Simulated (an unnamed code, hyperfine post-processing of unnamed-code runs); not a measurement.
# From spin density to shift: 31P in Li2CoP2O7

A spin-polarised calculation (DFT, r2SCAN, plane-wave PAW, default files (PAW set soft_2), collinear spin, scalar-relativistic; the unnamed code) with all Co moments parallel (S = 1.5 each) puts a spin density ρ↑ − ρ↓ of 0.05003 e/Å³, counted along the moments, at one P nucleus (2 Co through links of 130 to 132° (2)). Take g = 2, spin-only moments and Θ = 0 K (a pure Curie law); γ/2π of 31P is 17.2515 MHz/T.

**Task.** Find the contact field, the hyperfine constant and the contact shift at 320 K and 380 K, supposing that the crystal is a paramagnet with these local moments at both.

1. A spin density ρ_s carries a moment density μB ρ_s, and the contact field is B_c = (2μ₀/3) μB ρ_s. For 1 e/Å³ that is 7.769 T, so B_c = 0.3887 T.

2. With H = A S·I summed over the ions, A = γB_c/(2πS) = 17.2515 × 0.3887 / 1.5 = 4.47 MHz.

3. In a field B0 the paramagnet reaches only a fraction of saturation, M/M_sat = g μB (S + 1) B0 / [3 k_B (T − Θ)]. At 320 K this is 3.4985e-03 per tesla, or 1.64 % at 4.7 T.

4. The shift is that fraction of B_c over B0, so B0 drops out: δ = 0.3887 × 3.4985e-03 × 10⁶ = 1360 ppm at 320 K.

5. At 380 K it scales by (320 − Θ)/(380 − Θ) = 0.842, to 1150 ppm.

6. The sign says that the spin at the nucleus is parallel to the Co moments, as where half-filled orbitals delocalise onto the site. Over this level and the 2 others of the session's ladder with the same moment and an open gap (any hybrids aside), the field runs from 0.319 to 0.422 T. Orbital and pseudocontact parts are not included.

Cost of the run (unnamed code, SCF and fields at the nuclei, r2SCAN, spin-polarised, Li2CoP2O7, 24 atoms, k-mesh 4×3×3, cutoff 500 eV): 1.9 min of wall time on 8 threads of Arm Neoverse V1, shared host.

[Hosts, paths, dates, database ids (printed as entryN), source tags and the programs' standing remarks are cut or masked in the printed files.]
